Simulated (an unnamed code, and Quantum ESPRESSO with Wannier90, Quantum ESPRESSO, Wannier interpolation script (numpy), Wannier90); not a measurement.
**FeCo in the unnamed code and in Quantum ESPRESSO with Wannier90**

The same cell of FeCo goes through two programs. Which numbers are robust?

Calculated with the unnamed code, and Quantum ESPRESSO with Wannier90; PBEsol, plane waves, spinors with spin–orbit coupling; Wannier interpolation.

## (1) The starting structure

It takes space group Cmmm (No. 65, orthorhombic). The conventional cell has a = 2.833 Å, b = 4.014 Å, c = 3.995 Å, α = 90.00°, β = 90.00°, γ = 90.00°. Nearest to Fe lie 4 Co at 2.45 Å and 4 Fe at 2.46 Å. Nearest to Co lie 4 Fe at 2.45 Å and 4 Co at 2.46 Å. Farther neighbours are not listed.

The cell is taken from the Materials Project. The cell comes from a database of computed structures and need not be a phase that has been made.

## (2) Self-consistent run, the unnamed code

Anomalous and spin Hall currents need spin–orbit coupling here, so the states are spinors from the start. The run fixes the density and the energy scale for the windows of the Wannier step. With the coupling on, the direction of the moments lowers the symmetry and decides which components may be finite. A path through the zone is solved too, as a test for the model.

Starting order: parallel moments, majority spin along (0.00, 0.00, 1.00).

The input, input.yaml:

```yaml
crystal:
  lattice:
    - [1.41672541, -2.00724855, 0.0]
    - [1.41672541, 2.00724855, 0.0]
    - [0.0, 0.0, 3.99452023]
  atoms:
    - { symbol: Fe, position: [0.5, 0.5, 0.5], spin: 2.8, spin_axis: [0.0, 0.0, 1.0] }
    - { symbol: Co, position: [0.0, 0.0, 0.0], spin: 2.0, spin_axis: [0.0, 0.0, 1.0] }
kpoints:
  mp_grid: { grid: [9, 9, 5] }
  band_path:
    path:
      - [0.0, 0.0, 0.0]
      - [-0.5, 0.5, 0.0]
      - [-0.3745400597, 0.6254599403, 0.0]
      - [0.3745400597, 0.3745400597, 0.0]
      - [0.0, 0.0, 0.0]
      - [0.0, 0.0, 0.5]
    npoints: 15
scf:
  occupations: { method: fermi_dirac, width: 0.05 }
  n_extra_bands: 21
  max_iter: 120
hamiltonian:
  xc: pbesol
  pseudopotentials: { kind: nc_fr }
magnetization:
  noncollinear: true
  spin_orbit: true
basis:
  ecutwfc: 1040.0
output:
  write_bands: true
  eigenvalues: true
checkpoint:
  write: ck
```

The run is started by

```console
> dft run input.yaml --threads 2 --pin off --max-ram 6144MiB --backend cpu --events-out ev --progress --plain --runs-dir out
```

Numbers of over 12 decimals in the logs are rounded to 6 here.

The program printed:

```text
Warning: basis.ecutwfc = 1040 eV is below the records' recommended 1306.14654 eV, and the density's cutoff is lower with it unless basis.ecutrho_ratio is high enough to keep the records' density cutoff: compare with a run at a higher cutoff
scf.n_extra_bands = 21 over 33 filled bands (N_el = 33.0): the run solves 54 bands
Engine: dft, aarch64-unknown-linux-gnu
Pseudopotentials: kind: nc_fr
[...]
k-point 0: bands = [... 29 lower, 17.5077, 17.5952, 17.7917, 18.1681, 18.4944, 18.5953, 18.9406, 18.9656, ... 17 higher]
  k-point 1: bands = [... 29 lower, 17.2382, 17.4635, 17.6821, 17.7096, 17.8435, 17.9252, 18.8725, 18.9582, ... 17 higher]
  k-point 2: bands = [... 29 lower, 16.9742, 17.0124, 17.1849, 17.4736, 17.7469, 18.1866, 18.6172, 18.9457, ... 17 higher]
  k-point 74: bands = [... 29 lower, 17.6568, 18.1734, 18.2779, 18.7112, 19.2843, 19.5723, 20.8925, 20.9960, ... 17 higher]
[key lines of the parts left out:]
SCF converged after 15 iterations
Magnetization: |M| = 4.3116 μB,  M = (+0.0000, -0.0000, +4.3116) μB
Free energy (F): -7564.818517 eV
Fermi energy:    18.593464 eV
```

Run time: 90 s. Hardware: 2 threads of Arm Neoverse V1, shared host; peak memory 0.69 GiB; 2.9 min of CPU time.

Numbers from this step:

- Fermi energy: 18.59 eV
- magnetization: 4.312 μB

The run ends ferromagnetic, in the typed pattern.

The cutoff lies under the one recommended for these potentials, to save time; total energies need not be converged at it.

## (3) The Wannier set

Hall sums need up to millions of k-points, far too many to solve directly. Wannier functions carry the Hamiltonian from a coarse mesh to any point. States in the frozen window are kept exactly on the mesh, and the wide outer window gives the s and p orbitals states to project on.

Trial orbitals: Fe 4s, Fe 4p, Fe 3d, Co 4s, Co 4p and Co 3d (36 spinor functions). The windows are counted from the Fermi energy of the run before: outer to 48.0 eV above it, frozen to 3.0 eV.

input.yaml, the sections that differ from step 2:

```yaml
kpoints:
  mp_grid: { grid: [9, 9, 5] }
checkpoint:
  read: ck
  post_process_only: true
output:
  wannier:
    kmesh: [6, 6, 4]
    projections:
      - { species: Fe, l: s, shell: 4 }
      - { species: Fe, l: p, shell: 4 }
      - { species: Fe, l: d, shell: 3 }
      - { species: Co, l: s, shell: 4 }
      - { species: Co, l: p, shell: 4 }
      - { species: Co, l: d, shell: 3 }
    seedname: w
    disentanglement:
      window: [9.36, 66.59]
      frozen_window: [9.36, 21.59]
      conv_tol: 1.0e-07
      mix: 1.0
    minimise: true
    conv_tol: 1.0e-05
    max_iter: 1500
    write_tb: true
    ahc: { kmesh: [18, 18, 12], sigma_tolerance_s_per_cm: 10.0 }
# crystal, scf, hamiltonian, magnetization, basis: as in step 2
```

The program printed:

```text
[...]
Fe: the file doesn't list 4p, so it is added from the neutral free atom
Co: the file doesn't list 4p, so it is added from the neutral free atom
[...]
Crystal: 2 atoms, lattice volume = 22.719 Å³
Basis set: ecut = 1040 eV, 1741 PW (Γ)
Bands: 54, of which v1, the nominal top of the filled ones, is band 33 counted from 1 (32 counted from 0)
Symmetry: 4 space group operations + 4 with time reversal
[...]
WARN: <dir> 1208 periodic images of 1200 elements of H(R) lie 4.88e-4 to 1.95e-3 Å beyond their element's nearest image, near the 9.77e-4 Å window within which an element is shared among its images; whether they share it moves the interpolated H(k) by 3.4e-2 eV (Frobenius norm, root mean square over the Brillouin zone); at the model's own mesh points H(k) does not change
[key lines of the parts left out:]
Magnetization: |M| = 4.3116 μB,  M = (-0.0000, +0.0000, +4.3116) μB
Free energy (F): -7564.818517 eV
Fermi energy:    18.593464 eV
```

Wall time 6.7 min (2 threads); peak memory 1.7 GiB; 13 min of CPU time.

Read from the output:

```yaml
gauge_invariant_spread: 20.13 Å²
total_spread: 24.98 Å²
line_searches_of_the_spread: 46
subspace_iterations: 46
mean_miss_of_frozen_states_between_mesh_points: 0.004449 eV
```

The run warns that some states missed the solver's threshold; the test on the path below shows whether that reached the model.

## (4) Interpolation on dense meshes

The Berry curvature peaks sharply where spin–orbit coupling splits states near the Fermi energy, so the sum is repeated on finer meshes, and a temperature smooths the occupation step.

A script picks the subspace from the projections, lowers the spread by a short descent, and takes spin and orbital operators from the orthonormalised projections. Pairs of states closer than 0.02 eV are damped in the spin and orbital sums (the key broadening serves the optics alone). Meshes are rounded to multiples of the Wannier mesh, and the results are averaged over the point group, which imposes its zeros and equalities. The tops of the windows are set anew from the energies on the Wannier mesh. Vectors are given as (σ_yz, σ_zx, σ_xy). The axis is that of the majority spin, which the programs print as a positive magnetization (up less down electrons); the magnetic moment of electrons points against their spin, so papers that count along it give the other sign.

The input, berry.in:

```
seed = w
model = projections
fermi_energy = 18.59346
temperature = 300
threads = 2
electrons = 17
moments = -0.000 0.000 2.538  0.000 -0.000 1.758
meshes = 18 18 12  36 36 24  54 54 36
reduce_mesh = true
outer_window = 9.36 64.73
frozen_window = 9.36 21.59
subspace_iterations = 15
spread_steps = 150
start = atomic
broadening = 0.1
plane = -0.5 -0.5 -0.0  1 0 0  0 1 0
plane_points = 61
node_window = 0.2
node_mesh = 14
tight_binding_limit = true
bands_file = bands.tsv
path = 0 0 0  -0.5 0.5 0  -0.37454006 0.62545994 0  0.37454006 0.37454006 0  0 0 0  0 0 0.5
check_window = 1.5
```

The run is started by

```console
> python berry.py berry.in
```

The program printed:

```text
Wannier interpolation of Berry-phase quantities

 bands 88, functions 36, k-points 144 (6 6 4), neighbours 8
 states in the outer window: 54 to 70; frozen: 20 to 24
 subspace: Omega_I = 20.6753 A^2 after 15 iterations; least singular value of the projections 7.32e-02; spread descent 45 steps; share on the trial orbitals 0.9910
 total spread 33.5400 A^2
   n      centre (A)                     spread (A^2)
   1    1.4167    0.0000    1.9973     1.3544
   2    1.4167    0.0000    1.9973     1.3827
   3    1.4167    0.0000    1.9973     1.5676
   4    1.4167    0.0000    1.9973     1.6231
   5    1.4167    0.0000    1.9973     1.5685
   6    1.4167    0.0000    1.9973     1.6259
[...]
sums are averaged over 8 operations of the point group (4 with time reversal)
 Fermi level of the model for 17 electrons at 300 K: 18.5604 eV (-33 meV from the typed one)

 bands on the path within 1.5 eV of the Fermi level: miss against the run's own, r.m.s. 9.0 meV, largest 63 meV (1175 levels)
 model ready after 24 s

 anomalous Hall conductivity at the Fermi level (S/cm)
   mesh            T = 0: yz          zx          xy    |  T: yz          zx          xy       seconds   points summed
   18   18   12          0.0         0.0      -644.6  |         0.0         0.0      -656.2       5.6      3888
   36   36   24          0.0         0.0     -1023.3  |         0.0         0.0      -868.8      10.3      7488
   54   54   36          0.0         0.0      -921.8  |         0.0         0.0      -810.7      24.7     18000
 mesh 18 18 12: spin Hall z:xy x:yz y:zx     -19.2     891.6     667.6; orbital    2094.7     607.8    2359.1; Nernst   0.000   0.000   1.720
 mesh 36 36 24: spin Hall z:xy x:yz y:zx    -186.1     755.1     454.9; orbital    1995.9     738.2    2246.6; Nernst   0.000   0.000   0.577
 mesh 54 54 36: spin Hall z:xy x:yz y:zx    -137.4     848.0     458.1; orbital    1943.4     704.6    2290.9; Nernst   0.000   0.000   0.878
 without the off-diagonal position elements, mesh 36 36 24, at T:         0.0         0.0      -866.0
 largest part removed by the averaging on the shifted mesh 18 18 12 (noise of model and mesh): ahc 19, shc 151, ohc 171

 at the Fermi level, T = 300 K: states below 16.999, density of states 1.720 /eV a cell
 anomalous Nernst conductivity yz zx xy (A/(m K)):     0.000     0.000     0.878
 plasma energies xx yy zz (eV):    6.662    6.744    6.199
 spin moment of the model (muB):    0.000    0.000    4.399
 orbital moment about the atoms (muB):   0.0000   0.0000   0.1416
 spin Hall conductivity ((hbar/e) S/cm); rows current, columns field
   x         0.0        0.0        0.0
             0.0        0.0      848.0
             0.0     -284.9        0.0
   y         0.0        0.0     -399.5
             0.0        0.0        0.0
           458.1        0.0        0.0
   z         0.0     -137.4        0.0
           116.9        0.0        0.0
             0.0        0.0        0.0
 orbital (atom-centred) Hall conductivity ((hbar/e) S/cm); rows current, columns field
   x         0.0        0.0        0.0
             0.0        0.0      704.6
             0.0    -2361.1        0.0
   y         0.0        0.0    -2505.9
             0.0        0.0        0.0
          2290.9        0.0        0.0
   z         0.0     1943.4        0.0
         -1791.4        0.0        0.0
             0.0        0.0        0.0
[...]
curvature map on 61 x 61 points: largest |Omega| x y z (A^2)        0.0        0.0      271.2

 touching points of neighbouring bands within 0.2 eV: 24 found (14 s; the search isn't exhaustive)
    k (fractional)              lower band  E-EF (eV)  Chern number
   0.3118   0.3144   0.0000       16       0.001 line or unresolved
  -0.3500   0.1657  -0.5000       19      -0.038 line or unresolved
   0.1657  -0.3500  -0.5000       19      -0.038 line or unresolved
   0.2572   0.2572  -0.2340       17      -0.018 line or unresolved
   0.2572   0.2572   0.2340       17      -0.018 line or unresolved
  -0.4167   0.2197  -0.5000       17       0.164 line or unresolved
   0.2197  -0.4167  -0.5000       17       0.164 line or unresolved
  -0.0035   0.0152   0.0000       18       0.000 line or unresolved
   0.3644  -0.1937  -0.5000       17      -0.039 line or unresolved
  -0.1937   0.3644  -0.5000       17      -0.039 line or unresolved
   0.0905   0.2141   0.0000       18      -0.159 line or unresolved
   0.2141   0.0905   0.0000       18      -0.159 line or unresolved
   0.0037   0.0116   0.0000       18       0.018 line or unresolved
   0.1756  -0.3677   0.5000       18       0.011 line or unresolved
  -0.3677   0.1756   0.5000       18       0.011 line or unresolved
   0.2110  -0.3442  -0.5000       19      -0.049 line or unresolved
  -0.3442   0.2110  -0.5000       19      -0.049 line or unresolved
   0.2390  -0.2390   0.1944       18       0.167       +1
  -0.2390   0.2390   0.1944       18       0.167       +1
   0.2390  -0.2390  -0.1944       18       0.167       -1
  -0.2390   0.2390  -0.1944       18       0.167       -1
   0.2931  -0.4287   0.0000       16      -0.079 line or unresolved
  -0.4287   0.2931   0.0000       16      -0.079 line or unresolved
  -0.4771   0.4885   0.0000       15      -0.101 line or unresolved

 done after 91 s
```

Wall time 92 s (2 threads); peak memory 0.72 GiB; 2.4 min of CPU time.

Counting electrons on the dense mesh moves the Fermi energy by -33 meV from the typed one; the mesh and smearing of the self-consistent run and the miss of the model all enter. All sums of the script use the moved value.

The model follows the run's bands within 1.5 eV of the Fermi energy to 9.0 meV r.m.s. and 63 meV at worst, inside the 50 and 400 meV that were set as limits.

On the meshes from coarse to fine the Hall conductivity along the spin axis at 300 K reads -656, -869 and -811 S/cm. The last step changes it by about 7 %.

On the meshes from coarse to fine the spin Hall component z:xy at 300 K reads -19, -186 and -137 (hbar/e) S/cm. The last step changes it by about 35 %, so the sum is not converged.

T = 300 K, mesh [54, 54, 36]. Table of anomalous Hall conductivity, xy by shift of the Fermi energy, zero at the neutral filling:

```csv
shift of the Fermi energy (eV),"anomalous Hall conductivity, xy (S/cm)"
-1.50,-511
-1.40,-394
-1.35,-502
-1.25,-640
-1.20,-678
-1.10,-822
-1.00,-641
-0.95,-692
-0.85,-659
-0.75,-893
-0.70,-1031
-0.60,-843
-0.55,-1045
-0.45,-830
-0.35,-531
-0.30,-416
-0.20,-461
-0.10,-574
-0.05,-720
0.00,-811
0.05,-856
0.10,-1062
0.20,-902
0.30,-488
0.35,-232
0.45,-91.1
0.55,-182
0.60,-270
0.70,-394
0.75,-369
0.85,-164
0.95,-122
1.00,-38.6
1.10,-13.3
1.20,151
1.25,77.7
1.35,-42.6
1.40,-48.6
1.50,416
```

T = 300 K, mesh [54, 54, 36]. Table of spin Hall conductivity, z:xy by shift of the Fermi energy, zero at the neutral filling:

```csv
shift of the Fermi energy (eV),"spin Hall conductivity, z:xy ((hbar/e) S/cm)"
-1.50,475
-1.40,169
-1.30,-52.6
-1.20,-112
-1.10,50.4
-1.00,180
-0.90,349
-0.80,248
-0.65,204
-0.55,190
-0.45,24
-0.35,13.1
-0.25,0.1
-0.15,-52.5
-0.05,-117
0.00,-137
0.05,-136
0.15,-161
0.25,10.2
0.35,80.4
0.45,4.5
0.55,9
0.65,-7.7
0.80,-5
0.90,55.6
1.00,81.5
1.10,108
1.20,231
1.30,144
1.40,98.5
1.50,300
```

## (5) SCF on spinors, Quantum ESPRESSO

The second program starts from the same cell and the same pattern of moments (typed as fractions of the valence charge, somewhat larger).

Starting order: parallel moments, majority spin along (0.00, 0.00, 1.00).

The input, scf.in:

```
&control
  calculation = 'scf', prefix = 'w', outdir = './tmp', pseudo_dir = './pseudo'
/
&system
  ibrav = 0, nat = 2, ntyp = 2
  ecutwfc = 66
  occupations = 'smearing', smearing = 'fd', degauss = 0.003675
  nbnd = 55
  noncolin = .true., lspinorb = .true.
  starting_magnetization(1) = 0.262, angle1(1) = 0.0000, angle2(1) = 0.0000
  starting_magnetization(2) = 0.176, angle1(2) = 0.0000, angle2(2) = 0.0000
/
&electrons
  conv_thr = 1e-09, mixing_beta = 0.4, mixing_mode = 'TF', electron_maxstep = 100
/
CELL_PARAMETERS angstrom
 1.41672541 -2.00724855 0.00000000
 1.41672541 2.00724855 0.00000000
 0.00000000 0.00000000 3.99452023
ATOMIC_SPECIES
 Fe 1.0 Fe.upf
 Co 1.0 Co.upf
ATOMIC_POSITIONS crystal
 Fe 0.50000000 0.50000000 0.50000000
 Co 0.00000000 0.00000000 0.00000000
K_POINTS automatic
 9 9 5 0 0 0
```

The run is started by

```console
> OMP_NUM_THREADS=1 mpirun -n 2 pw.x -nk 2 -in scf.in > scf.out
```

The program printed:

```text
[excerpt: banner, timings and solver notes left out]
Program PWSCF v.7.5 starts
     bravais-lattice index     =            0
     lattice parameter (alat)  =       4.6428  a.u.
     unit-cell volume          =     153.3127 (a.u.)^3
     number of atoms/cell      =            2
     number of atomic types    =            2
     number of electrons       =        33.00
     number of Kohn-Sham states=           55
[...]
Called by *egterg:
     Called by h_psi:
     General routines
     Parallel routines
=------------------------------------------------------------------------------=
   JOB DONE.
=------------------------------------------------------------------------------=
=------------------------------------------------------------------------------=
   JOB DONE.
=------------------------------------------------------------------------------=
[key lines of the parts left out:]
total magnetization       =    -0.00     0.00     4.31 Bohr mag/cell
!    total energy              =    -555.88351433 Ry
the Fermi energy is    18.5838 ev
convergence has been achieved in  13 iterations
```

Numbers from this step:

- Fermi energy: 18.58 eV
- magnetization: 0, 0, 4.31 μB
- absolute magnetization: 4.58 μB

The run ends ferromagnetic, in the typed pattern.

## (6) States on the Wannier mesh

This interface needs every point of a uniform mesh, without symmetry, and many empty states for the outer window.

The input, nscf.in:

```
&control
  calculation = 'nscf', prefix = 'w', outdir = './tmp', pseudo_dir = './pseudo', verbosity = 'low'
/
&system
  ibrav = 0, nat = 2, ntyp = 2
  ecutwfc = 66
  occupations = 'smearing', smearing = 'fd', degauss = 0.003675
  nbnd = 90
  noncolin = .true., lspinorb = .true.
  starting_magnetization(1) = 0.262, angle1(1) = 0.0000, angle2(1) = 0.0000
  starting_magnetization(2) = 0.176, angle1(2) = 0.0000, angle2(2) = 0.0000
  nosym = .true., noinv = .true.
/
&electrons
  conv_thr = 1e-09, mixing_beta = 0.4, mixing_mode = 'TF', electron_maxstep = 100, diago_full_acc = .true.
/
CELL_PARAMETERS angstrom
 1.41672541 -2.00724855 0.00000000
 1.41672541 2.00724855 0.00000000
 0.00000000 0.00000000 3.99452023
ATOMIC_SPECIES
 Fe 1.0 Fe.upf
 Co 1.0 Co.upf
ATOMIC_POSITIONS crystal
 Fe 0.50000000 0.50000000 0.50000000
 Co 0.00000000 0.00000000 0.00000000
K_POINTS crystal
144
 0.0000000000 0.0000000000 0.0000000000 0.00694444
 0.0000000000 0.0000000000 0.2500000000 0.00694444
 0.0000000000 0.0000000000 0.5000000000 0.00694444
 ... (the rest of the uniform mesh)
```

The run is started by

```console
> OMP_NUM_THREADS=1 mpirun -n 2 pw.x -nk 2 -in nscf.in > nscf.out
```

The program printed:

```text
[excerpt: banner, timings and solver notes left out]
[banner, memory and clock lines left out]
     bravais-lattice index     =            0
     lattice parameter (alat)  =       4.6428  a.u.
     unit-cell volume          =     153.3127 (a.u.)^3
     number of atoms/cell      =            2
     number of atomic types    =            2
     number of electrons       =        33.00
     number of Kohn-Sham states=           90
     kinetic-energy cutoff     =      66.0000  Ry
     charge density cutoff     =     264.0000  Ry
[...]
new r_m :   0.4111 (alat units)  1.9088 (a.u.) for type    2
     The potential is recalculated from file :
     ./tmp/w.save/charge-density
     Starting wfcs are   40 randomized atomic wfcs +   50 random wfcs
     Band Structure Calculation
     End of band structure calculation
     Number of k-points >= 100: set verbosity='high' to print the bands.
     the Fermi energy is    18.5166 ev
     (compare with:    18.5838 eV, computed in scf)
     XML data file, pseudopotentials, collected wavefunctions
```

[end of part 1 of 2]

[Logs and program files are shortened in this print: banners, set-up blocks, solver, clock and traceback lines can be left out without a mark of their own.]

[Logs are printed without paths, hosts, clocks, repeated set-up lines and the standing remarks that a program may print on its own settings, such as how far it seeks lower states.]

[Hosts, paths, dates, database ids (printed as entryN), source tags and the programs' standing remarks are cut or masked in the printed files.]

[Where a cell is said to come from a database of computed structures, the database is the Materials Project.]

[Lattice constants of own cells that a recipe calls measured were typed without a cited source.]
